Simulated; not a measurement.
**V_Li (site 2) (+1) in a 88-atom cell of Li5SbO5 (C2/m)**

One charge state (+1) of a vacancy in Li5SbO5 (C2/m), run in a cell of 88 host atoms with 1 Li taken out.

Method: plane-wave PAW DFT, PBEsol; relaxation and single points of a defect supercell at fixed charge in a uniform background.

### 1. Set-up

The cell holds 87 atoms: 39 Li, 8 Sb and 40 O. Its edges and angles: a = 10.478 Å, b = 10.478 Å, c = 11.601 Å, α = 107.4°, β = 107.4°, γ = 45.2°. It derives from Li5SbO5 (space group C2/m). Nearest the centre at fractional (0.500, 0.500, 0.750): O83 at 1.95 Å, O22 at 1.95 Å, O20 at 2.12 Å, O86 at 2.12 Å, Li78 at 2.64 Å, Li16 at 2.64 Å, Sb72 at 2.90 Å, Sb82 at 2.90 Å. The cell carries charge +1.

Coordinates:

```xyz
87
Lattice="9.6725 -4.0286 -0.0043 9.6725 4.0286 -0.0043 -3.7619 0.0000 10.9737" Properties=species:S:1:pos:R:3 pbc="T T T"
Li    1.5529    0.0000    3.6041
Li   -0.9405    0.0000    2.7434
Li    5.0423    0.0000    4.7159
Li    2.7493    0.0000    0.7667
Li    6.2387    0.0000    1.8784
Sb    0.0000    0.0000    0.0000
O    -0.1504    0.0000    4.5302
O     4.8363    0.0000   -0.0021
O     6.8633    0.0000    3.7355
O     0.9282    0.0000    1.7471
O     7.9420    0.0000    0.9524
Li   -0.3281    0.0000    9.0909
Li   -2.8214    0.0000    8.2302
Li    3.1614    0.0000   10.2027
Li    0.8683    0.0000    6.2535
Li    4.3578    0.0000    7.3653
Sb   -1.8809    0.0000    5.4868
O    -2.0313    0.0000   10.0170
O     2.9553    0.0000    5.4847
O     4.9824    0.0000    9.2223
O    -0.9527    0.0000    7.2339
O     6.0611    0.0000    6.4392
Li    6.3891    2.0143    3.6020
Li    3.8958    2.0143    2.7413
Li    9.8786    2.0143    4.7137
Li    7.5855    2.0143    0.7645
Li   11.0750    2.0143    1.8763
Sb    4.8363    2.0143   -0.0021
O     4.6858    2.0143    4.5281
O     9.6725    2.0143   -0.0043
O    11.6996    2.0143    3.7333
O     5.7645    2.0143    1.7450
O    12.7783    2.0143    0.9502
Li    4.5082    2.0143    9.0888
Li    2.0149    2.0143    8.2281
Li    7.9977    2.0143   10.2006
Li    5.7046    2.0143    6.2514
Li    9.1941    2.0143    7.3631
Sb    2.9553    2.0143    5.4847
O     2.8049    2.0143   10.0149
O     7.7916    2.0143    5.4826
O     9.8187    2.0143    9.2202
O     3.8836    2.0143    7.2318
O    10.8974    2.0143    6.4371
Li    6.3891   -2.0143    3.6020
Li    3.8958   -2.0143    2.7413
Li    9.8786   -2.0143    4.7137
Li    7.5855   -2.0143    0.7645
Li   11.0750   -2.0143    1.8763
Sb    4.8363   -2.0143   -0.0021
O     4.6858   -2.0143    4.5281
O     9.6725   -2.0143   -0.0043
O    11.6996   -2.0143    3.7333
O     5.7645   -2.0143    1.7450
O    12.7783   -2.0143    0.9502
Li    4.5082   -2.0143    9.0888
Li    2.0149   -2.0143    8.2281
Li    7.9977   -2.0143   10.2006
Li    5.7046   -2.0143    6.2514
Li    9.1941   -2.0143    7.3631
Sb    2.9553   -2.0143    5.4847
O     2.8049   -2.0143   10.0149
O     7.7916   -2.0143    5.4826
O     9.8187   -2.0143    9.2202
O     3.8836   -2.0143    7.2318
O    10.8974   -2.0143    6.4371
Li   11.2254    0.0000    3.5999
Li    8.7321    0.0000    2.7391
Li   14.7149    0.0000    4.7116
Li   12.4218    0.0000    0.7624
Li   15.9112    0.0000    1.8742
Sb    9.6725    0.0000   -0.0043
O     9.5221    0.0000    4.5259
O    14.5088    0.0000   -0.0064
O    16.5359    0.0000    3.7312
O    10.6008    0.0000    1.7428
O    17.6145    0.0000    0.9481
Li    9.3445    0.0000    9.0867
Li   12.8339    0.0000   10.1984
Li   10.5408    0.0000    6.2492
Li   14.0303    0.0000    7.3610
Sb    7.7916    0.0000    5.4826
O     7.6412    0.0000   10.0127
O    12.6279    0.0000    5.4804
O    14.6549    0.0000    9.2180
O     8.7198    0.0000    7.2296
O    15.7336    0.0000    6.4349
```

Screening for the image-charge correction: ε∞ = (3.28, 3.42, 3.24), ε0 = principal values (10.17, 11.71, 14.19), from a response run on this crystal (DFPT, PBEsol) at that run's own cell.

The cell's shortest repeat is 8.1 Å.

### 2. Relaxing the atoms, PBEsol

Random displacements of about 0.05 Å break the site symmetry at the start, so that the relaxation can reach a distorted minimum if there is one. Forces are taken at one point at (¼, ¼, ¼). The cell holds 1 electron fewer than the neutral one, with a uniform background that keeps it neutral on the whole.

A first try with fixed occupations did not converge (60 cycles in all, 52 s). This run has a Fermi–Dirac width of 0.01 eV.

File qp1.relax_smeared/input.yaml:

```yaml
crystal:
  lattice:
    - [4.83626049, -2.01428815, -0.002135]
    - [4.83626049, 2.01428815, -0.002135]
    - [-1.88092547, 0.0, 5.48682516]
  atoms:
    - { symbol: Li, position: [0.28832333, 0.28832333, 0.65709259] }
    - { symbol: Li, position: [0.0, 0.0, 0.5] }
    - { symbol: Li, position: [0.6885477, 0.6885477, 0.86002782] }
    - { symbol: Li, position: [0.3114523, 0.3114523, 0.13997218] }
    - { symbol: Li, position: [0.71167667, 0.71167667, 0.34290741] }
    - { symbol: Sb, position: [0.0, 0.0, 0.0] }
    - { symbol: O, position: [0.14502679, 0.14502679, 0.82576217] }
    - { symbol: O, position: [0.5, 0.5, 0.0] }
    - { symbol: O, position: [0.84208943, 0.84208943, 0.68146151] }
    - { symbol: O, position: [0.15791057, 0.15791057, 0.31853849] }
    - { symbol: O, position: [0.85497321, 0.85497321, 0.17423783] }
  supercell: [2, 2, 2]
  defects: [{ vacancy: 78 }]
total_charge: 1
basis:
  ecutwfc: 420
  xc_grid: 2
hamiltonian:
  xc: pbesol
kpoints:
  mp_grid: { grid: [1, 1, 1], shift: [0.25, 0.25, 0.25] }
scf:
  occupations: { method: fermi_dirac, width: 0.01 }
  max_iter: 60
output:
  forces: true
  charged_corrections:
    epsilon: [3.28, 3.42, 3.24]
    static_epsilon: [[14.06, 0.0, 0.71], [0.0, 11.71, 0.0], [0.71, 0.0, 10.3]]
relax:
  f_tol: 0.02
  max_steps: 80
  random_displacement: { amplitude: 0.05, seed: 5323 }
checkpoint:
  write: "../qp1.relax_smeared.run"
  compress: false
  write_wavefunctions: true
  write_every: 100000
```

On the command line:

```
$ dft run input.yaml --threads 4 --pin off --max-ram 7536MiB --backend cpu --events-out ev --progress --plain --runs-dir out
```

Numbers of over 12 decimals in the logs are rounded to 6 here.

Output:

```text
[... repeated set-up lines and file paths are left out, and long positions are rounded to six places ...]
Engine: dft, aarch64-unknown-linux-gnu
Pseudopotentials: kind: paw
Pseudopotential: Li, paw, valence charge 3, recommended cutoff 420 eV (normal), Li.paw
Pseudopotential: Sb, paw, valence charge 15, recommended cutoff 420 eV (normal), Sb.paw
Pseudopotential: O, paw, valence charge 6, recommended cutoff 420 eV (normal), O.paw
Functional definition: PBEsol
  exchange = pbesol_x
  correlation = pbesol_c
Crystal: 87 atoms, lattice volume = 855.080 Å³
Basis set: ecut = 420 eV, 16739 PW (Γ), exchange–correlation on 144×144×160 points (8 copies of the dense FFT grid, shifted against one another)
Bands: 325, of which v1, the nominal top of the filled ones, is band 238 counted from 1 (237 counted from 0)
Symmetry: 1 space group operations
k-points: 1
Non-local potential: Li, projectors of the file, l = 0: 3, l = 1: 2, l = 2: 1
Non-local potential: Sb, projectors of the file, l = 0: 2, l = 1: 2, l = 2: 2, l = 3: 2
Non-local potential: O, projectors of the file, l = 0: 2, l = 1: 2, l = 2: 1
PAW form: soft (Blöchl's): semilocal exchange-correlation on the pseudo side does not see the compensation charge
PAW frozen core: Sb, regenerated for the run's functional, and the local potential with it (the file was generated under x = pbe(κ = 0.804, μ = 0.219515), c = pbe(β = 0.066725))
PAW frozen core: O, regenerated for the run's functional, and the local potential with it (the file was generated under x = pbe(κ = 0.804, μ = 0.219515), c = pbe(β = 0.066725))
PAW one-centre angular grid: Li, 110 points (default); XC on 64 Gauss nodes
PAW one-centre angular grid: Sb, 590 points (default); XC on 64 Gauss nodes
PAW one-centre angular grid: O, 110 points (default); XC on 64 Gauss nodes
Initial density: superposition of atomic densities (neutral atoms scaled as one to the charged cell's electrons: chi_scale 0, normalization atom), corrected by the library's trained network
Initial wavefunctions: pseudopotential atomic-orbital guess
Functional: x = pbesol(κ = 0.804, μ = 0.123457), c = pbesol(β = 0.046)
SCF iter   1: F=—  HF=-81682.667356 eV  |F-HF|=—  |Δ(HF+E_count)|=         —  Δρ=2.55e-2  dr2=8.49e0  ethr=1.77e-3  ⟨swp⟩=5.0  Hψ=1282  notcnv=0  defer=61
preconditioner: auto → Resta (q_TF=auto, 2.475 Å⁻¹)  ε∞=3.3  [insulator: Δε(μ)=0.337 eV  Ē_g=14.957 eV  σ=0.010 eV  W_gap=1.00  n_scr=210 (ndim 8)  ℏωp=22.6 eV  f_vac=0.094  D(μ)=0.00/eV (n_scr^D=0)  ε∞_Penn≈3.3]
SCF iter   2: F=—  HF=-81682.615746 eV  |F-HF|=—  |Δ(HF+E_count)|=   5.16e-2  Δρ=3.14e-2  dr2=9.40e0  ethr=1.77e-3  ⟨swp⟩=2.0  Hψ=534  notcnv=0  defer=81
SCF iter   3: F=—  HF=-81681.423575 eV  |F-HF|=—  |Δ(HF+E_count)|=    1.19e0  Δρ=1.74e-2  dr2=3.74e0  ethr=1.77e-3  ⟨swp⟩=2.0  Hψ=384  notcnv=0  defer=82
SCF iter   4: F=—  HF=-81681.305390 eV  |F-HF|=—  |Δ(HF+E_count)|=   1.18e-1  Δρ=1.33e-2  dr2=2.37e0  ethr=7.87e-4  ⟨swp⟩=1.0  Hψ=243  notcnv=0  defer=82
SCF iter   5: F=—  HF=-81681.188585 eV  |F-HF|=—  |Δ(HF+E_count)|=   1.17e-1  Δρ=7.30e-3  dr2=6.59e-1  ethr=4.99e-4  ⟨swp⟩=2.0  Hψ=244  notcnv=0  defer=82
SCF iter   6: F=—  HF=-81681.152779 eV  |F-HF|=—  |Δ(HF+E_count)|=   3.58e-2  Δρ=4.39e-3  dr2=2.08e-1  ethr=1.38e-4  ⟨swp⟩=2.0  Hψ=246  notcnv=0  defer=82
SCF iter   7: F=—  HF=-81681.149170 eV  |F-HF|=—  |Δ(HF+E_count)|=   3.61e-3  Δρ=3.66e-3  dr2=1.48e-1  ethr=4.37e-5  ⟨swp⟩=1.0  Hψ=243  notcnv=0  defer=82
SCF iter   8: F=—  HF=-81681.167728 eV  |F-HF|=—  |Δ(HF+E_count)|=   1.86e-2  Δρ=6.91e-3  dr2=5.76e-1  ethr=3.11e-5  ⟨swp⟩=2.0  Hψ=258  notcnv=0  defer=82  recentre
SCF iter   9: F=—  HF=-81681.144796 eV  |F-HF|=—  |Δ(HF+E_count)|=   2.29e-2  Δρ=2.28e-3  dr2=6.83e-2  ethr=3.11e-5  ⟨swp⟩=1.0  Hψ=374  notcnv=0  defer=82
SCF iter  10: F=—  HF=-81681.142336 eV  |F-HF|=—  |Δ(HF+E_count)|=   2.46e-3  Δρ=1.85e-3  dr2=3.96e-2  ethr=1.44e-5  ⟨swp⟩=2.0  Hψ=245  notcnv=0  defer=82
SCF iter  11: F=—  HF=-81681.141264 eV  |F-HF|=—  |Δ(HF+E_count)|=   1.07e-3  Δρ=8.18e-4  dr2=7.69e-3  ethr=8.32e-6  ⟨swp⟩=1.0  Hψ=243  notcnv=0  defer=82
SCF iter  12: F=—  HF=-81681.140622 eV  |F-HF|=—  |Δ(HF+E_count)|=   6.42e-4  Δρ=8.97e-4  dr2=9.21e-3  ethr=1.61e-6  ⟨swp⟩=1.0  Hψ=243  notcnv=0  defer=82
SCF iter  13: F=—  HF=-81681.140414 eV  |F-HF|=—  |Δ(HF+E_count)|=   2.08e-4  Δρ=6.70e-4  dr2=5.12e-3  ethr=1.61e-6  ⟨swp⟩=1.0  Hψ=243  notcnv=0  defer=82
SCF iter  14: F=—  HF=-81681.140447 eV  |F-HF|=—  |Δ(HF+E_count)|=   3.36e-5  Δρ=7.97e-4  dr2=8.01e-3  ethr=1.08e-6  ⟨swp⟩=1.0  Hψ=243  notcnv=0  defer=82
SCF iter  15: F=—  HF=-81681.140284 eV  |F-HF|=—  |Δ(HF+E_count)|=   1.64e-4  Δρ=3.61e-4  dr2=1.58e-3  ethr=1.08e-6  ⟨swp⟩=1.0  Hψ=243  notcnv=0  defer=82
SCF iter  16: F=—  HF=-81681.140240 eV  |F-HF|=—  |Δ(HF+E_count)|=   4.38e-5  Δρ=1.78e-4  dr2=3.65e-4  ethr=3.31e-7  ⟨swp⟩=1.0  Hψ=243  notcnv=0  defer=82
SCF iter  17: F=—  HF=-81681.140218 eV  |F-HF|=—  |Δ(HF+E_count)|=   2.22e-5  Δρ=1.01e-4  dr2=1.20e-4  ethr=7.67e-8  ⟨swp⟩=1.0  Hψ=243  notcnv=0  defer=82
SCF iter  18: F=—  HF=-81681.140210 eV  |F-HF|=—  |Δ(HF+E_count)|=   7.44e-6  Δρ=4.89e-5  dr2=2.60e-5  ethr=2.52e-8  ⟨swp⟩=1.0  Hψ=243  notcnv=0  defer=82
SCF iter  19: F=—  HF=-81681.140209 eV  |F-HF|=—  |Δ(HF+E_count)|=   1.23e-6  Δρ=3.48e-5  dr2=1.31e-5  ethr=5.45e-9  ⟨swp⟩=1.0  Hψ=243  notcnv=0  defer=82
SCF iter  20: F=-81681.140202 eV  HF=-81681.140208 eV  |F-HF|=6.76e-6  |Δ(HF+E_count)|=   6.36e-7  Δρ=2.73e-5  dr2=7.72e-6  ethr=2.10e-9  ⟨swp⟩=3.0  Hψ=766  notcnv=0
SCF 1 converged in 20 iterations: F = -81681.140202 eV  dr2 = 7.72e-6
  greatest PAW one-centre occupation: 1.000 electrons in one spin orbital (limit 2), on the Li atom at site 47 (counted from 0), in its partial waves of l = 0
relax step   1: F+E_penalty+E_count = -81681.14020164 eV  Δ(F+E_penalty+E_count) = +0.000e0 eV  max|allowed force component| = 2.023e0 eV/Å  Δτ_max = 0.0000 Å  (20 SCF iters, dr2 threshold 1.00e-5 eV, accepted)
[... the SCF cycles and remarks between the steps are left out from here to the last step ...]
relax step   2: F+E_penalty+E_count = -81682.11086405 eV  Δ(F+E_penalty+E_count) = -9.707e-1 eV  max|allowed force component| = 7.182e-1 eV/Å  Δτ_max = 0.1385 Å  (12 SCF iters, dr2 threshold 1.00e-4 eV, accepted)
relax step   3: F+E_penalty+E_count = -81682.44462816 eV  Δ(F+E_penalty+E_count) = -3.338e-1 eV  max|allowed force component| = 1.444e-1 eV/Å  Δτ_max = 0.1840 Å  (22 SCF iters, dr2 threshold 3.22e-5 eV, accepted)
relax step   4: F+E_penalty+E_count = -81682.48866479 eV  Δ(F+E_penalty+E_count) = -4.404e-2 eV  max|allowed force component| = 4.734e-2 eV/Å  Δτ_max = 0.1532 Å  (14 SCF iters, dr2 threshold 1.30e-6 eV, accepted)
SCF iter   1: F=—  HF=-81682.493935 eV  |F-HF|=—  |Δ(HF+E_count)|=         —  Δρ=1.31e-3  dr2=1.30e-2  ethr=2.03e-5  ⟨swp⟩=5.0  Hψ=821  notcnv=0  defer=82
SCF iter   2: F=—  HF=-81682.492896 eV  |F-HF|=—  |Δ(HF+E_count)|=   1.04e-3  Δρ=5.80e-4  dr2=2.68e-3  ethr=2.73e-6  ⟨swp⟩=2.0  Hψ=577  notcnv=0  defer=82
SCF iter   3: F=—  HF=-81682.492733 eV  |F-HF|=—  |Δ(HF+E_count)|=   1.63e-4  Δρ=4.11e-4  dr2=2.09e-3  ethr=5.62e-7  ⟨swp⟩=2.0  Hψ=363  notcnv=0  defer=82
SCF iter   4: F=—  HF=-81682.492565 eV  |F-HF|=—  |Δ(HF+E_count)|=   1.68e-4  Δρ=2.60e-4  dr2=8.53e-4  ethr=4.39e-7  ⟨swp⟩=2.0  Hψ=328  notcnv=0  defer=82
SCF iter   5: F=—  HF=-81682.492498 eV  |F-HF|=—  |Δ(HF+E_count)|=   6.71e-5  Δρ=1.75e-4  dr2=3.26e-4  ethr=1.79e-7  ⟨swp⟩=1.0  Hψ=243  notcnv=0  defer=82
SCF iter   6: F=—  HF=-81682.492508 eV  |F-HF|=—  |Δ(HF+E_count)|=   9.82e-6  Δρ=1.26e-4  dr2=1.83e-4  ethr=6.85e-8  ⟨swp⟩=1.0  Hψ=243  notcnv=0  defer=82
SCF iter   7: F=—  HF=-81682.492505 eV  |F-HF|=—  |Δ(HF+E_count)|=   2.67e-6  Δρ=9.84e-5  dr2=9.43e-5  ethr=3.84e-8  ⟨swp⟩=1.0  Hψ=243  notcnv=0  defer=82
SCF iter   8: F=—  HF=-81682.491980 eV  |F-HF|=—  |Δ(HF+E_count)|=   5.25e-4  Δρ=4.29e-5  dr2=2.27e-5  ethr=1.98e-8  ⟨swp⟩=2.0  Hψ=244  notcnv=0  defer=82
SCF iter   9: F=—  HF=-81682.491980 eV  |F-HF|=—  |Δ(HF+E_count)|=   4.94e-7  Δρ=2.04e-5  dr2=5.45e-6  ethr=4.77e-9  ⟨swp⟩=2.0  Hψ=250  notcnv=0  defer=82
SCF iter  10: F=—  HF=-81682.491979 eV  |F-HF|=—  |Δ(HF+E_count)|=   1.29e-7  Δρ=1.47e-5  dr2=3.05e-6  ethr=1.15e-9  ⟨swp⟩=1.0  Hψ=243  notcnv=0  defer=82
SCF iter  11: F=—  HF=-81682.491979 eV  |F-HF|=—  |Δ(HF+E_count)|=   2.14e-7  Δρ=1.11e-5  dr2=1.65e-6  ethr=6.41e-10  ⟨swp⟩=1.0  Hψ=243  notcnv=0  defer=82
SCF iter  12: F=—  HF=-81682.491979 eV  |F-HF|=—  |Δ(HF+E_count)|=   2.01e-7  Δρ=5.37e-6  dr2=3.43e-7  ethr=3.47e-10  ⟨swp⟩=2.0  Hψ=338  notcnv=0  defer=82
SCF iter  13: F=—  HF=-81682.491979 eV  |F-HF|=—  |Δ(HF+E_count)|=   3.44e-8  Δρ=3.15e-6  dr2=1.07e-7  ethr=7.21e-11  ⟨swp⟩=2.0  Hψ=432  notcnv=0  defer=82
SCF iter  14: F=-81682.491979 eV  HF=-81682.491979 eV  |F-HF|=2.99e-8  |Δ(HF+E_count)|=   7.92e-9  Δρ=1.72e-6  dr2=3.44e-8  ethr=2.10e-11  ⟨swp⟩=3.0  Hψ=767  notcnv=0
SCF 5 converged in 14 iterations: F = -81682.491979 eV  dr2 = 3.44e-8
relax step   5: F+E_penalty+E_count = -81682.49197894 eV  Δ(F+E_penalty+E_count) = -3.314e-3 eV  max|allowed force component| = 1.112e-2 eV/Å  Δτ_max = 0.0270 Å  (14 SCF iters, accepted)
NSCF: frozen V_eff on 1 k-points
the band table was solved once a step of the walk had ended and its energy, with any forces and stress, was formed, with the checks that follow a solve (1391 applications of the Hamiltonian). They found nothing against the state; [...]
SCF converged after 14 iterations
Free energy (F): -81682.491979 eV
Harris-Foulkes:  -81682.491979 eV  (|F-HF|=2.99e-8)
Internal energy: -81682.457600 eV  (E = F + TS)
E sigma→0 (E₀):  -81682.474789 eV
Entropy (-TS):   -0.034379 eV (-0.395 meV/atom)
Fermi energy:    4.732833 eV
--- Per-component energies (eV) ---
  E_band       = -5075.298083
  E_kinetic    = 9587.275717
  E_local      = -36391.267099  (includes V_loc(G=0)·N_el)
  E_nonlocal   = 3634.733437
  E_hartree    = 14576.525027
  E_xc         = -4456.093696
  E_vxc        = -5090.348292  (∫ρ·V_xc dr)
  E_paw        = -42935.725776  (= ΣΔE_a)
  E_vpaw       = -5968.840400  (= ΣTr[D̂ρ^β])
  E_aug_tail   = 0.098187  (compensation charges beyond the density's cutoff)
  E_ewald      = -25702.069768
  E_core_change = 4.066372  (= ΣΔE_core)
  E_smearing   = -0.034379  (= −TS)
  E_closure    = -0.000000  (closes the sum)
  E_deformation_potential = 16.289231  (in the stress; not in F)
  Σ components = -81682.491979   (vs F -81682.491979, Δ=0.00e0)
--- Forces (eV/Å), atoms counted from 1 ---
  atom   1  Li     0.00270984     0.00024951    -0.00334873
  atom   2  Li     0.00072523    -0.00052394     0.00078968
  [... 13 atoms left out ...]
  atom  16  Li    -0.00196624    -0.00087096    -0.00720977
  [... 3 atoms left out ...]
  atom  20  O     -0.00718299     0.00073279     0.00431627
  [... 1 atom left out ...]
  atom  22  O      0.00169790    -0.00018589    -0.00407352
  [... 13 atoms left out ...]
  atom  36  Li     0.00240488     0.00072194     0.00155286
  [... 21 atoms left out ...]
  atom  58  Li     0.00154820     0.00026277     0.00023496
  [... 13 atoms left out ...]
  atom  72  Sb     0.00274697     0.00097718    -0.00326406
  [... 5 atoms left out ...]
  atom  78  Li     0.00207590     0.00028663     0.00823313
  [... 3 atoms left out ...]
  atom  82  Sb    -0.00578178     0.00069226     0.00465050
  atom  83  O     -0.00169838     0.00021185     0.00223788
  [... 2 atoms left out ...]
  atom  86  O      0.00505216     0.00040103    -0.00640030
  [... 1 atom left out ...]
  max |Σ_I F_I| component: 7.30e-5 eV/Å
--- Charged-cell corrections in eV (Makov–Payne, q = +1.000 e, ε = [[14.060, 0.000, 0.710], [0.000, 11.710, 0.000], [0.710, 0.000, 10.300]]) ---
  F (periodic)     = -81682.491979  (uncorrected; the corrections below are reported, never added to it)
  E_corr1          = +0.174125  (monopole, q²α_M/2ε̄L, of the cell on which ε is isotropic)
  F Makov-Payne    = -81682.317854  (F + E_corr1; no measured alignment; for a localised charge, not one spread in a band: unchecked)
  no potential alignment in this run, which stands beside a crystal: run the host's input off dft write-host-input, and read the two finished runs by dft place-levels (neither reads a slab, a wire or a sheet, whose cell leaves a vacuum)
--- Band table (eV) ---
  k-point 0: bands = ["-37.5684", "-37.5634", "-37.5058", "-37.4979", [... 317 left out ...] "17.0382", "17.1221", "17.1402", "17.3056"]
--- Relaxed structure (5 steps of the walk, 5 accepted, 0 SCFs on fresh bases) ---
  F+E_penalty+E_count = -81682.49197894 eV   max|allowed force component| = 1.112e-2 eV/Å
  atoms:
    - { symbol: Li, position: [0.146470, 0.146491, 0.329925] }
    - { symbol: Li, position: [-0.000116, -0.000426, 0.249655] }
    [... 13 atoms left out ...]
    - { symbol: Li, position: [0.366400, 0.366506, 0.679116] }
    [... 3 atoms left out ...]
    - { symbol: O, position: [0.414069, 0.414757, 0.849146] }
    [... 1 atom left out ...]
    - { symbol: O, position: [0.424907, 0.424434, 0.576078] }
    [... 13 atoms left out ...]
    - { symbol: Li, position: [0.344660, 0.838353, 0.927647] }
    [... 21 atoms left out ...]
    - { symbol: Li, position: [0.838160, 0.344793, 0.927592] }
    [... 13 atoms left out ...]
    - { symbol: Sb, position: [0.498390, 0.498493, -0.001727] }
    [... 5 atoms left out ...]
    - { symbol: Li, position: [0.632971, 0.633096, 0.820159] }
    [... 3 atoms left out ...]
    - { symbol: Sb, position: [0.501061, 0.501162, 0.501068] }
    - { symbol: O, position: [0.574727, 0.575050, 0.923305] }
    [... 2 atoms left out ...]
    - { symbol: O, position: [0.586300, 0.583962, 0.650181] }
    [... 1 atom left out ...]
```

Run time: 2 min. Hardware: 4 threads of Arm Neoverse V1, shared host; peak memory 1.9 GiB.

Step by step:

| step | energy less that of the first step (eV) | largest force component (eV/Å) |
| --- | --- | --- |
| 1 | 0.0000 | 2.0229 |
| 2 | -0.9707 | 0.7182 |
| 3 | -1.3044 | 0.1444 |
| 4 | -1.3485 | 0.0473 |
| 5 | -1.3518 | 0.0111 |

The atoms that moved most (Å, from the sites as typed, ahead of the random displacement, the mean shift of all atoms taken out):

| atom | dx | dy | dz | length |
| --- | --- | --- | --- | --- |
| O74 | -0.026 | 0.000 | 0.234 | 0.235 |
| O19 | 0.026 | 0.000 | -0.230 | 0.232 |
| Li78 | -0.180 | 0.000 | -0.088 | 0.201 |
| Li16 | 0.180 | 0.000 | 0.088 | 0.200 |
| O86 | 0.157 | -0.010 | -0.096 | 0.184 |
| O20 | -0.157 | 0.002 | 0.096 | 0.184 |
| O8 | 0.002 | 0.000 | -0.182 | 0.182 |
| O84 | -0.002 | 0.000 | 0.179 | 0.179 |

The largest force component ends at 0.0111 eV/Å, within the tolerance of 0.02 eV/Å. The energy fell by 1.35 eV, counted from the randomly displaced start.

Neighbours of the ideal centre at the end:

| atom | distance (Å) |
| --- | --- |
| O83 | 2.061 |
| O22 | 2.070 |
| O86 | 2.300 |
| O20 | 2.302 |
| Li78 | 2.434 |
| Li16 | 2.444 |
| Sb72 | 2.890 |
| Sb82 | 2.895 |

[end of part 1 of 2]

[Logs are printed without paths, hosts, clocks, repeated set-up lines and the standing remarks that a program may print on its own settings, such as how far it seeks lower states.]

[Hosts, paths, dates, database ids (printed as entryN), source tags and the programs' standing remarks are cut or masked in the printed files.]

[A defect's name tells the site on which it was built; relaxed atoms can leave that site.]

[For some hosts the program warned that the k-mesh of the response run may be too coarse for force constants and the static dielectric constant; such warnings are not shown here.]
